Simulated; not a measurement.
# How fast states decay through Ag2S, part 2 of 2

Aim: the decay constants that govern tunnelling through Ag2S.

PBE DFT, plane waves, PAW files (the session's first sound run).

So far. Step 3 (Decaying states in the gap): At the listed wavevectors the last open channel is at -0.02 eV and the next at +1.31 eV on the grid. At +0.68 eV, the grid energy nearest the filling level (the middle of the gap on the SCF mesh), the slowest state at the listed wavevectors decays with κ = 0.211 Å⁻¹, its amplitude falling by e over 4.7 Å. Through 1 nm of this crystal that state's transmission falls by exp(−2 × 0.211 Å⁻¹ × 10 Å) = 0.015.

## Step 5: Band edges at another level

The geometry of step 2 again, with the functional changed.

Total energies of two functionals don't compare.

This step: LDA DFT, plane waves, PAW files.

The edges again with LDA, at the same atoms.

The input, input.yaml:

```yaml
crystal:
  lattice:
    - [4.241457, 0.0, 0.0]
    - [1.570822, 3.963611, 0.0]
    - [0.054, 0.101361, 7.67879]
  atoms:
    - { symbol: Ag, position: [0.763461, 0.720585, 0.73929] }
    - { symbol: Ag, position: [0.369517, 0.321353, 0.971102] }
    - { symbol: Ag, position: [0.154253, 0.119195, 0.506593] }
    - { symbol: Ag, position: [0.755153, 0.714465, 0.238191] }
    - { symbol: S, position: [0.543361, 0.510981, 0.492555] }
    - { symbol: S, position: [0.976755, 0.92592, 0.989771] }
kpoints:
  mp_grid: { grid: [6, 6, 3] }
  band_path: { path: [VBM, CBM], npoints: 30 }
scf:
  occupations: { method: fixed }
hamiltonian:
  xc: lda
output:
  eigenvalues: true
```

Run with:

```console
> dft run input.yaml --threads 2 --pin off --max-ram 4096MiB --backend cpu --events-out ev --progress --plain --runs-dir out
```

Numbers of over 12 decimals in the logs are rounded to 6 here.

The log of the run:

```text
[...]
Crystal: 6 atoms, lattice volume = 129.092 Å³
Basis set: ecut = 420 eV, 2511 PW (Γ)
Bands: 53, of which v1, the nominal top of the filled ones, is band 44 counted from 1 (43 counted from 0)
Symmetry: 1 space group operations
[...]
k-points: 56 of 108 (time reversal used)
[...]
SCF iter   1: F=—  HF=-31571.311081 eV  |F-HF|=—  |Δ(HF+E_count)|=         —  Δρ=1.22e-2  dr2=1.99e-1  ethr=1.77e-3  ⟨swp⟩=4.8  Hψ=8966  notcnv=0  defer=378
[...]
SCF iter   8: F=-31571.251865 eV  HF=-31571.251865 eV  |F-HF|=1.04e-8  |Δ(HF+E_count)|=   5.45e-8  Δρ=4.45e-6  dr2=3.74e-8  ethr=1.14e-10  ⟨swp⟩=9.1  Hψ=9828  notcnv=0
SCF 1 converged in 8 iterations: F = -31571.251865 eV  dr2 = 3.74e-8
[...]
NSCF: frozen V_eff on 112 k-points
[...]
SCF converged after 8 iterations
Free energy (F): -31571.251865 eV
[...]
Internal energy: -31571.251865 eV  (E = F + TS)
E sigma→0 (E₀):  -31571.251865 eV
Fermi energy:    9.332103 eV
[...]
--- Band table (eV; the first three rows and the last of 56) ---
  k-point 0: bands = [... 40 lower, 8.2760, 8.4949, 8.9375, 9.2958, 10.4856, 10.7450, 14.3044, 14.5582, ... 5 higher]
  k-point 1: bands = [... 40 lower, 8.6135, 9.0281, 9.1157, 9.1191, 10.8878, 10.9166, 13.6145, 13.9935, ... 5 higher]
  k-point 2: bands = [... 40 lower, 7.7737, 8.2830, 8.7769, 9.1728, 11.0813, 11.4940, 13.8461, 14.1258, ... 5 higher]
  k-point 55: bands = [... 40 lower, 7.7103, 7.7957, 8.4279, 8.4890, 11.1586, 11.6927, 12.5751, 13.4081, ... 5 higher]
```

It took 2.1 min on 2 threads of Intel Xeon Platinum 8488C (Sapphire Rapids), shared host; peak memory 0.61 GiB; 3 min of CPU time.

This step gave:

| Item | Value |
| --- | --- |
| free energy | -31571.2519 eV |
| Fermi energy | 9.332 eV |
| gap on the k-mesh | 1.153 eV |
| gap on path | 1.130 eV, by band count; negative where bands overlap |
| direct gap on path | 1.182 eV |
| edge places on path | 0, 0.8424 1/A along the path |

The electronic bands at the labelled points (eV, zero at the Fermi level (highest filled level under fixed occupations); v1 is the highest filled band, c1 the lowest empty one):

```csv
point,v4,v3,v2,v1,c1,c2,c3,c4
VBM,-1.65,-1.03,-0.51,0.00,2.08,2.76,3.00,4.36
halfway,-1.40,-1.23,-0.66,-0.16,1.96,2.76,4.01,4.59
CBM,-1.08,-0.90,-0.39,-0.05,1.13,1.57,4.90,5.27
```

The searched edges give 1.13 eV, under the 1.15 eV of the mesh, which misses an edge.

## Step 6: Complex bands at another level

This step: LDA DFT, plane waves, PAW files; complex bands by layer matching along the plane's normal.

The complex bands at that level, over its own gap, at (0, 0) and (0.0469, 0.0469).

The input, input.yaml:

```yaml
crystal:
  lattice:
    - [4.241457, 0.0, 0.0]
    - [1.570822, 3.963611, 0.0]
    - [-0.054, -0.101361, 7.67879]
  atoms:
    - { symbol: Ag, position: [0.236539, 0.279415, 0.73929] }
    - { symbol: Ag, position: [0.630483, 0.678647, 0.971102] }
    - { symbol: Ag, position: [0.845747, 0.880805, 0.506593] }
    - { symbol: Ag, position: [0.244847, 0.285535, 0.238191] }
    - { symbol: S, position: [0.456639, 0.489019, 0.492555] }
    - { symbol: S, position: [0.023245, 0.07408, 0.989771] }
kpoints:
  mp_grid: { grid: [6, 6, 3] }
scf:
  occupations: { method: fixed }
hamiltonian:
  xc: lda
output:
  eigenvalues: true
  transmission:
    leads: [[0, 0]]
    kpoints: [[0.0, 0.0], [0.0469, 0.0469]]
    e_range: [-1.0, 2.13]
    de: 0.06
```

The log of the run:

```text
[...]
Crystal: 6 atoms, lattice volume = 129.092 Å³
Basis set: ecut = 420 eV, 2511 PW (Γ)
Bands: 53, of which v1, the nominal top of the filled ones, is band 44 counted from 1 (43 counted from 0)
Symmetry: 1 space group operations
[...]
k-points: 56 of 108 (time reversal used)
[...]
SCF iter   1: F=—  HF=-31571.310835 eV  |F-HF|=—  |Δ(HF+E_count)|=         —  Δρ=1.22e-2  dr2=1.99e-1  ethr=1.77e-3  ⟨swp⟩=4.7  Hψ=8863  notcnv=0  defer=378
[...]
SCF iter   8: F=-31571.251865 eV  HF=-31571.251865 eV  |F-HF|=1.01e-8  |Δ(HF+E_count)|=   4.96e-8  Δρ=4.40e-6  dr2=3.63e-8  ethr=1.14e-10  ⟨swp⟩=9.0  Hψ=9803  notcnv=0
SCF 1 converged in 8 iterations: F = -31571.251865 eV  dr2 = 3.63e-8
[...]
transmission: 10 of 20 steps passed
transmission: 20 of 20 steps passed
SCF converged after 8 iterations
Free energy (F): -31571.251865 eV
[...]
Internal energy: -31571.251865 eV  (E = F + TS)
E sigma→0 (E₀):  -31571.251865 eV
Fermi energy:    9.332102 eV
[...]
--- Band table (eV; the first three rows and the last of 56) ---
  k-point 0: bands = [... 40 lower, 8.2760, 8.4949, 8.9375, 9.2958, 10.4856, 10.7449, 14.3044, 14.5582, ... 5 higher]
  k-point 1: bands = [... 40 lower, 8.6135, 9.0281, 9.1157, 9.1191, 10.8878, 10.9166, 13.6145, 13.9935, ... 5 higher]
  k-point 2: bands = [... 40 lower, 7.7737, 8.2830, 8.7769, 9.1728, 11.0813, 11.4940, 13.8461, 14.1258, ... 5 higher]
  k-point 55: bands = [... 40 lower, 7.7103, 7.7957, 8.4279, 8.4890, 11.1586, 11.6927, 12.5751, 13.4081, ... 5 higher]
--- Transmission ---
  basis      : 145 plane waves across, 10 finite elements along
  points     : 2, as listed
[...]
crystal 0  : S2Ag4, at the sites [0, 0], period 7.6788 Å: whole cells are its period
[...]
channels       : 0.000000e0 a spin
[...]
slowest decay  : 0.2529 /Å at (0.0469, 0.0469)
```

The job ended after 30 s (2 threads; peak memory 0.56 GiB; 44 s of CPU time).

This step gave:

```
level to which the leads are filled                       : 0.5767 eV from the Fermi level
decay constant at the filling level, zone centre          : 0.2599 Å⁻¹
decay constant at the filling level, slowest listed point : 0.2529 Å⁻¹
```

K parallel (0, 0); values up to 1.5 1/Å, a degenerate pair printed once or twice; energies at which all values exceed this have no row. Im kz of the slowest decaying states against energy, zero at the highest filled level on the SCF mesh:

```csv
energy (eV),decay 1 (Å⁻¹),decay 2 (Å⁻¹),decay 3 (Å⁻¹),decay 4 (Å⁻¹)
-1.00,0.0906,0.337,0.445,0.947
-0.82,0.313,0.419,0.966,1.06
-0.70,0.282,0.404,0.976,1.09
-0.52,0.0248,0.198,0.385,0.989
-0.40,0.0423,0.0436,0.375,0.997
-0.22,0.358,1.01,1.19,1.32
-0.04,0.151,0.341,1.01,1.22
0.02,0.148,0.178,0.335,1.01
0.08,0.199,0.212,0.328,1.02
0.26,0.242,0.306,0.333,1.02
0.38,0.261,0.289,0.392,1.02
0.56,0.260,0.281,0.465,1.03
0.74,0.223,0.291,0.527,1.03
0.86,0.191,0.294,0.564,1.03
1.04,0.123,0.289,0.615,1.04
1.16,0.279,0.648,1.04,1.04
1.34,0.240,0.694,1.01,1.04
1.52,0.387,0.738,0.979,1.05
1.64,0.432,0.768,0.958,1.05
1.82,0.101,0.480,0.811,0.928
1.94,0.136,0.506,0.841,0.908
2.12,0.166,0.537,0.878,0.886
```

K parallel (0, 0). The Re kz of states that move upwards by energy, zero at the highest filled level on the SCF mesh:

```csv
energy (eV),channel 1 (Å⁻¹),channel 2 (Å⁻¹),channel 3 (Å⁻¹)
-1.00,0.0971,-,-
-0.88,0.182,-,-
-0.76,0.0710,0.250,-
-0.70,0.0980,0.283,-
-0.58,0.144,0.354,-
-0.46,0.191,-,-
-0.34,-0.374,0.143,0.249
-0.22,-0.277,0.268,0.385
-0.16,-0.225,0.330,-
-0.04,-0.0382,-,-
0.02,-,-,-
0.08,-,-,-
0.20,-,-,-
0.32,-,-,-
0.38,-,-,-
0.50,-,-,-
0.62,-,-,-
0.74,-,-,-
0.80,-,-,-
0.92,-,-,-
1.04,-,-,-
1.16,0.0303,-,-
1.28,0.137,-,-
1.34,0.169,-,-
1.46,0.155,0.226,-
1.58,0.270,0.286,-
1.70,0.362,-,-
1.82,-,-,-
1.88,-,-,-
2.00,-,-,-
2.12,-,-,-
```

K parallel (0.0469, 0.0469); values up to 1.5 1/Å, a degenerate pair printed once or twice; energies at which all values exceed this have no row. Table of Im kz of the slowest decaying states by energy, zero at the highest filled level on the SCF mesh:

```csv
energy (eV),decay 1 (Å⁻¹),decay 2 (Å⁻¹),decay 3 (Å⁻¹),decay 4 (Å⁻¹)
-1.00,0.0741,0.342,0.437,0.927
-0.82,0.317,0.410,0.946,0.966
-0.70,0.287,0.395,0.957,0.977
-0.52,0.0372,0.203,0.377,0.971
-0.40,0.0343,0.0663,0.367,0.979
-0.22,0.00343,0.0830,0.352,0.989
-0.04,0.0708,0.173,0.189,0.335
0.02,0.168,0.199,0.208,0.328
0.08,0.220,0.225,0.226,0.322
0.26,0.262,0.263,0.3,0.341
0.38,0.280,0.282,0.283,0.399
0.56,0.253,0.299,0.301,0.470
0.74,0.215,0.311,0.313,0.531
0.86,0.182,0.315,0.316,0.568
1.04,0.108,0.316,0.316,0.619
1.16,0.311,0.313,0.652,1.04
1.34,0.292,0.299,0.699,1.00
1.52,0.163,0.333,0.746,0.970
1.64,0.405,0.779,0.946,1.05
1.82,0.0472,0.463,0.842,0.896
1.94,0.105,0.113,0.491,0.870
2.12,0.150,0.153,0.524,0.878
```

K parallel (0.0469, 0.0469). Re kz of states that move upwards against energy, zero at the highest filled level on the SCF mesh:

```csv
energy (eV),channel 1 (Å⁻¹),channel 2 (Å⁻¹),channel 3 (Å⁻¹)
-1.00,0.117,-,-
-0.94,0.159,-,-
-0.82,0.0690,0.230,-
-0.76,0.0960,0.262,-
-0.64,0.143,0.330,-
-0.58,0.166,0.370,-
-0.52,0.190,-,-
-0.40,0.245,-,-
-0.34,-0.356,0.155,0.281
-0.22,0.340,-,-
-0.16,-0.207,-,-
-0.10,-0.136,-,-
0.02,-,-,-
0.08,-,-,-
0.20,-,-,-
0.26,-,-,-
0.32,-,-,-
0.44,-,-,-
0.50,-,-,-
0.62,-,-,-
0.68,-,-,-
0.80,-,-,-
0.86,-,-,-
0.92,-,-,-
1.04,-,-,-
1.10,-,-,-
1.22,0.118,-,-
1.28,0.153,-,-
1.34,0.183,-,-
1.46,0.236,-,-
1.52,0.261,-,-
1.64,0.166,0.314,-
1.70,0.225,0.344,-
1.76,0.278,0.384,-
1.88,-,-,-
1.94,-,-,-
2.06,-,-,-
2.12,-,-,-
```

At the listed wavevectors the last open channel is at -0.04 eV and the next at +1.16 eV on the grid. At +0.56 eV, the grid energy nearest the filling level (the middle of the gap on the SCF mesh), the slowest state at the listed wavevectors decays with κ = 0.253 Å⁻¹, its amplitude falling by e over 4.0 Å; the first such run, plane (001), gave 0.262 Å⁻¹ over as many of its listed wavevectors.

## Step 7: A check of the settings

This step: PBE DFT, plane waves, PAW files; complex bands by layer matching along the plane's normal; changed: output.transmission.e_range = [-0.5, 0.5], output.transmission.de = 0.035, output.transmission.temperature = 600.0.

This run repeats an earlier one, its twin (the complex run, plane (001)), with three settings changed (output.transmission.e_range, output.transmission.de, output.transmission.temperature; files written aside). It is meant to test what the energy window and step decide and how the leads' temperature enters. Where the input is shown as a difference, that is against the step before, not the twin.

input.yaml, as its differences from that of step 6:

```diff
@@ -17,3 +17,3 @@
 hamiltonian:
-  xc: lda
+  xc: pbe
 output:
@@ -22,4 +22,5 @@
     leads: [[0, 0]]
-    kpoints: [[0.0, 0.0], [0.0469, 0.0469]]
-    e_range: [-1.0, 2.13]
-    de: 0.06
+    kpoints: [[0.0, 0.0], [0.0547, 0.0547], [0.0, -0.5]]
+    e_range: [-0.5, 0.5]
+    de: 0.035
+    temperature: 600.0
```

The log of the run:

```text
[...]
Crystal: 6 atoms, lattice volume = 129.092 Å³
Basis set: ecut = 420 eV, 2511 PW (Γ)
Bands: 53, of which v1, the nominal top of the filled ones, is band 44 counted from 1 (43 counted from 0)
Symmetry: 1 space group operations
[...]
k-points: 56 of 108 (time reversal used)
[...]
SCF iter   1: F=—  HF=-32166.677656 eV  |F-HF|=—  |Δ(HF+E_count)|=         —  Δρ=2.01e-3  dr2=6.13e-3  ethr=1.77e-3  ⟨swp⟩=4.8  Hψ=8963  notcnv=0  defer=379
[...]
SCF iter   8: F=-32166.678800 eV  HF=-32166.678800 eV  |F-HF|=2.83e-9  |Δ(HF+E_count)|=   1.85e-8  Δρ=1.80e-6  dr2=6.10e-9  ethr=1.14e-10  ⟨swp⟩=2.6  Hψ=6262  notcnv=0
SCF 1 converged in 8 iterations: F = -32166.678800 eV  dr2 = 6.10e-9
[...]
transmission: 10 of 30 steps passed
transmission: 20 of 30 steps passed
transmission: 30 of 30 steps passed
SCF converged after 8 iterations
Free energy (F): -32166.678800 eV
[...]
Internal energy: -32166.678800 eV  (E = F + TS)
E sigma→0 (E₀):  -32166.678800 eV
Fermi energy:    9.675302 eV
[...]
--- Band table (eV; the first three rows and the last of 56) ---
  k-point 0: bands = [... 40 lower, 8.6382, 8.9131, 9.2781, 9.6326, 11.0073, 11.1470, 14.7273, 15.0038, ... 5 higher]
  k-point 1: bands = [... 40 lower, 8.9655, 9.3806, 9.4567, 9.4673, 11.3466, 11.3931, 14.0617, 14.4922, ... 5 higher]
  k-point 2: bands = [... 40 lower, 8.1549, 8.6511, 9.1381, 9.5322, 11.4995, 11.9803, 14.2700, 14.5851, ... 5 higher]
  k-point 55: bands = [... 40 lower, 8.0651, 8.1532, 8.7715, 8.8598, 11.6644, 12.1949, 13.0234, 13.8837, ... 5 higher]
--- Transmission ---
  basis      : 145 plane waves across, 10 finite elements along
  points     : 3, as listed
[...]
crystal 0  : S2Ag4, at the sites [0, 0], period 7.6788 Å: whole cells are its period
[...]
channels       : 0.000000e0 a spin
[...]
slowest decay  : 0.2228 /Å at (0.0000, -0.5000)
```

It took 28 s on 2 threads; peak memory 0.57 GiB.

Numbers from this step:

* free energy: -32166.6788 eV
* Fermi energy: 9.675 eV
* gap on the k-mesh: 1.332 eV
* level to which the leads are filled: 0.6660 eV from the Fermi level

K parallel (0, 0); values up to 1.5 1/Å, a degenerate pair printed once or twice; energies at which all values exceed this have no row. Table of Im kz of the slowest decaying states by energy, zero at the highest filled level on the SCF mesh:

```csv
energy (eV),decay 1 (Å⁻¹),decay 2 (Å⁻¹),decay 3 (Å⁻¹),decay 4 (Å⁻¹)
-0.500,0.0350,0.183,0.398,0.996
-0.465,0.0462,0.151,0.395,0.998
-0.430,0.0478,0.106,0.393,1.00
-0.395,0.0401,0.390,1.00,1.16
-0.360,0.00627,0.387,1.00,1.17
-0.290,0.382,1.01,1.18,1.33
-0.255,0.379,1.01,1.19,1.33
-0.220,0.377,1.01,1.20,1.32
-0.185,0.0814,0.374,1.01,1.20
-0.150,0.113,0.371,1.01,1.21
-0.115,0.0596,0.130,0.368,1.02
-0.080,0.127,0.365,1.02,1.22
-0.045,0.149,0.362,1.02,1.23
-0.010,0.114,0.167,0.359,1.02
0.025,0.164,0.182,0.356,1.02
0.060,0.195,0.201,0.353,1.02
0.095,0.206,0.232,0.349,1.02
0.130,0.216,0.259,0.346,1.02
0.165,0.225,0.283,0.342,1.02
0.200,0.233,0.306,0.339,1.03
0.235,0.241,0.326,0.335,1.03
0.270,0.247,0.331,0.345,1.03
0.340,0.259,0.323,0.380,1.03
0.375,0.265,0.318,0.396,1.03
0.410,0.269,0.314,0.412,1.03
0.445,0.274,0.309,0.426,1.03
0.480,0.278,0.304,0.441,1.03
```

K parallel (0, 0). Re kz of states that move upwards against energy, zero at the highest filled level on the SCF mesh:

```csv
energy (eV),channel 1 (Å⁻¹),channel 2 (Å⁻¹),channel 3 (Å⁻¹)
-0.500,0.158,-,-
-0.465,0.173,-,-
-0.430,0.189,-,-
-0.395,0.0284,0.206,-
-0.360,0.117,0.226,-
-0.325,-0.359,0.164,0.248
-0.290,-0.329,0.201,0.277
-0.255,-0.306,0.233,0.310
-0.220,-0.274,0.263,0.381
-0.185,-0.244,0.295,-
-0.150,-0.211,0.339,-
-0.115,-0.172,-,-
-0.080,-0.123,-,-
-0.045,-0.0304,-,-
-0.010,-,-,-
0.025,-,-,-
0.060,-,-,-
0.095,-,-,-
0.130,-,-,-
0.165,-,-,-
0.200,-,-,-
0.235,-,-,-
0.270,-,-,-
0.305,-,-,-
0.340,-,-,-
0.375,-,-,-
0.410,-,-,-
0.445,-,-,-
0.480,-,-,-
```

K parallel (0.0547, 0.0547); values up to 1.5 1/Å, a degenerate pair printed once or twice; energies at which all values exceed this have no row. The Im kz of the slowest decaying states by energy, zero at the highest filled level on the SCF mesh:

```csv
energy (eV),decay 1 (Å⁻¹),decay 2 (Å⁻¹),decay 3 (Å⁻¹),decay 4 (Å⁻¹)
-0.500,0.0446,0.193,0.387,0.974
-0.430,0.0439,0.126,0.382,0.979
-0.360,0.377,0.983,1.01,1.18
-0.290,0.372,0.987,1.01,1.19
-0.220,0.0903,0.367,0.991,1.02
-0.150,0.107,0.146,0.361,0.995
-0.080,0.162,0.181,0.356,0.999
-0.010,0.147,0.198,0.207,0.350
0.060,0.220,0.223,0.228,0.343
0.130,0.244,0.245,0.274,0.336
0.200,0.260,0.260,0.318,0.328
0.270,0.273,0.274,0.321,0.355
0.340,0.284,0.286,0.313,0.389
0.410,0.293,0.296,0.304,0.419
0.480,0.294,0.301,0.304,0.448
```

K parallel (0, -0.5); values up to 1.5 1/Å, a degenerate pair printed once or twice; energies at which all values exceed this have no row. Table of Im kz of the slowest decaying states by energy, zero at the highest filled level on the SCF mesh:

```csv
energy (eV),decay 1 (Å⁻¹),decay 2 (Å⁻¹),decay 3 (Å⁻¹),decay 4 (Å⁻¹)
-0.500,0.0744,0.245,0.326,0.863
-0.465,0.246,0.349,0.870,1.07
-0.430,0.247,0.366,0.878,1.08
-0.395,0.248,0.379,0.885,1.09
-0.360,0.248,0.390,0.892,1.09
-0.290,0.248,0.407,0.906,1.10
-0.255,0.0175,0.247,0.414,0.914
-0.220,0.0184,0.246,0.421,0.921
-0.185,0.244,0.426,0.928,1.11
-0.150,0.242,0.431,0.935,1.11
-0.115,0.239,0.436,0.942,1.11
-0.080,0.236,0.440,0.949,1.10
-0.045,0.233,0.444,0.956,1.10
-0.010,0.230,0.448,0.963,1.10
0.025,0.125,0.229,0.451,0.970
0.060,0.190,0.229,0.454,0.977
0.095,0.229,0.233,0.457,0.984
0.130,0.229,0.268,0.459,0.991
0.165,0.229,0.296,0.462,0.998
0.200,0.229,0.320,0.464,1.00
0.235,0.229,0.341,0.467,1.01
0.270,0.229,0.360,0.469,1.02
0.340,0.228,0.393,0.475,1.03
0.375,0.227,0.406,0.479,1.04
0.410,0.226,0.417,0.483,1.04
0.445,0.224,0.427,0.489,1.05
0.480,0.223,0.434,0.496,1.06
```

## Step 8: What came out

```json
{
 "band gap": "1.28 eV",
 "least decay constant at mid-gap, normal to (001)": "0.211 Å⁻¹",
 "least decay constant on a mesh, normal to (001)": "0.214 Å⁻¹",
 "least decay constant, LDA": "0.253 Å⁻¹"
}
```

With PBE, the slowest decay at the wavevectors tried is κ = 0.211 Å⁻¹, normal to (001). Through such a film the transmission near mid-gap falls as exp(−2κd), a factor of ten every 5.4 Å. A free electron under a barrier of half the gap would need a mass of 0.27 mₑ to decay at this rate. The slowest decay isn't at the zone centre. With LDA the gap goes from 1.28 to 1.13 eV and the decay constant, over the first 2 listed wavevectors (which shift with the band edges), from 0.262 to 0.253 Å⁻¹. A semilocal functional narrows gaps, so real decay constants are likely larger.

[Logs are printed without paths, hosts, clocks, repeated set-up lines and the standing remarks that a program may print on its own settings, such as how far it seeks lower states.]

[Hosts, paths, dates, database ids (printed as entryN), source tags and the programs' standing remarks are cut or masked in the printed files.]
